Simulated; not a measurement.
## HfB (Fm-3m): vibrational entropy S against temperature, fitted and tested on a withheld row

System: HfB (Fm-3m), 1 Hf and 1 B in the cell. Cell as run: a = 3.385, b = 3.385, c = 3.385 Å, angles 60.0, 60.0, 60.0°, 2 atoms. From the study “HfB (Fm-3m): phonons and vibrational spectra”.

Method: DFT PBEsol, scalar-relativistic, plane waves, PAW. Settings shared by all rows: cutoff 420 eV, 16×16×16 k-mesh, 4×4×4 q-mesh, Methfessel-Paxton occupations, smearing width 0.15 eV. The phonon runs are without spin polarisation, although the cell has an odd electron count. Spin-orbit coupling is left out, which can matter for the heavy elements here. These are harmonic frequencies at zero temperature: anharmonic shifts, linewidths and thermal expansion are left out.

Harmonic thermodynamic functions per atom, from the density of states. Interpolated from a 4×4×4 q mesh.

The table, with one value held back:

| temperature (K) | vibrational entropy S (J/mol-atom/K) |
| --- | --- |
| 0 | 0.00 |
| 50 | 1.78 |
| 100 | 6.75 |
| 200 | 15.70 |
| 300 | 23.09 |
| 400 | 29.12 |
| 500 | 34.11 |
| 600 | 38.34 |
| 700 | ? |
| 800 | 45.18 |
| 900 | 48.03 |
| 1000 | 50.59 |

**Question.** Choose a law, fit it, and give the withheld vibrational entropy S (temperature = 700 K).

**Law.** At high temperature the harmonic entropy is S = 3R [ln(T/θ₀) + 1] + b/T², with kθ₀ the geometric mean of ħω, so S − 3R ln T is a straight line in 1/T² (3R = 24.943 J/(mol K), T in K). Only rows from 300 K up are used. In symbols, S − 3R ln T = c0 + c1 (10⁴/T²), with vibrational entropy S in J/mol-atom/K.

**Fit.** Least squares on 7 rows: the means are 0.0399084 for 10⁴/T² and -120.936 for S − 3R ln T; the sums about the means are Sxx = 0.00797109 and Sxy = 0.199971. So c1 = Sxy/Sxx = 25.087 and c0 = -120.936 − c1 × 0.0399084 = -121.937.

| temperature (K) | 10⁴/T² | S − 3R ln T | computed | fit | computed − fit |
| --- | --- | --- | --- | --- | --- |
| 300 | 0.11111 | -119.1817 | 23.09 | 23.122 | -0.032 |
| 400 | 0.0625 | -120.3275 | 29.12 | 29.078 | 0.042 |
| 500 | 0.04 | -120.9035 | 34.11 | 34.080 | 0.030 |
| 600 | 0.027778 | -121.2212 | 38.34 | 38.321 | 0.019 |
| 800 | 0.015625 | -121.5569 | 45.18 | 45.192 | -0.012 |
| 900 | 0.012346 | -121.6449 | 48.03 | 48.048 | -0.018 |
| 1000 | 0.01 | -121.7129 | 50.59 | 50.617 | -0.027 |

The intercept is 3R (1 − ln θ₀), so θ₀ = exp(1 − c0/3R) = 361 K, or 251 cm⁻¹.

**Prediction.** At temperature = 700 K, 10⁴/T² = 0.020408, the fit gives S − 3R ln T = -121.4250, so the law predicts 41.981 J/mol-atom/K. The computed value is 41.98 J/mol-atom/K, within one unit of its last digit of the prediction. The row lies between fitted rows, so this is an interpolation.

Cost of the run (DFPT phonons, PBEsol, HfB, 2 atoms, k-mesh 16×16×16, cutoff 420 eV, q-mesh 4×4×4): 17 min of wall time on 4 threads of Arm Neoverse N1, shared host.

[Hosts, paths, dates, database ids (printed as entryN), source tags and the programs' standing remarks are cut or masked in the printed files.]
